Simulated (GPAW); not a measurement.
```json
{"subject": "A GW chain in GPAW: GaS (P6_3/mmc)", "lattice_ang": [[3.585, -0.0, 0.0], [-1.7925, 3.1047, 0.0], [0.0, 0.0, 15.5]], "atoms": [["Ga", 0.3333, 0.6667, 0.17], ["Ga", 0.6667, 0.3333, 0.67], ["Ga", 0.3333, 0.6667, 0.33], ["Ga", 0.6667, 0.3333, 0.83], ["S", 0.3333, 0.6667, 0.6], ["S", 0.6667, 0.3333, 0.1], ["S", 0.3333, 0.6667, 0.9], ["S", 0.6667, 0.3333, 0.4]], "method": "DFT, LDA, plane waves, PAW (and 1 further level or step)", "program": "GPAW 26.7.0", "settings_of_one_run": "cutoff 450 eV, GPAW PAW setups 1.2.1 data release, 6×6×1 k-mesh, nbands 401", "notes": "The cell and positions come from the Crystallography Open Database and are kept as given unless a step says otherwise. Limits: no spin-orbit coupling. Bands and cutoff are finite, so the gap is not at the basis limit. The miss can reach some tenths of an eV and take either sign; the mesh is an error of its own. The 6×6×1 mesh is coarse for this cell, which bears on the long-range parts of exchange and screening.", "results": {"lda_gap": "1.42 eV, indirect (only 6 meV under the direct gap)", "g0w0_gap_on_the_mesh": "2.32 eV", "gw_settings": "6×6×1 mesh, 391 bands, screening to 100 eV, Godby-Needs plasmon pole", "known_limits": "not at the basis limit; no spin-orbit coupling; coarse k mesh"}}
```

Measured cost of this study's runs, whether or not they are used above (GPAW, LDA, GaS, 8 atoms, cutoff 450 eV), on shared hosts:

| run | k-mesh | bands | screening cutoff | frequencies | hardware | wall time |
| --- | --- | --- | --- | --- | --- | --- |
| SCF | 6×6×2 | – | – | – | 8 MPI ranks of Arm Neoverse V2 | 8.2 s |
| bands | – | – | – | – | 8 MPI ranks of Arm Neoverse V2 | 18 s |
| states at fixed density | 6×6×1 | 401 | – | – | 7 MPI ranks of Arm Neoverse V2 | 51 s |
| G0W0 | 6×6×1 | 391 | 100 eV | plasmon pole | 8 MPI ranks of Arm Neoverse V2 | 2.3 min |

Each time is that of one step. Some steps read the files of earlier runs, which need not all be listed here.

[Paths, hosts, dates, memory and timing lines, banners, echoed tables and standing remarks are left out of the program output.]

[Logs are printed without paths, hosts, clocks, repeated set-up lines and the standing remarks that a program may print on its own settings, such as how far it seeks lower states.]

[Runs of the session that timed out or met a known fault of the program may be left out.]

[Hosts, paths, dates, database ids (printed as entryN), source tags and the programs' standing remarks are cut or masked in the printed files.]
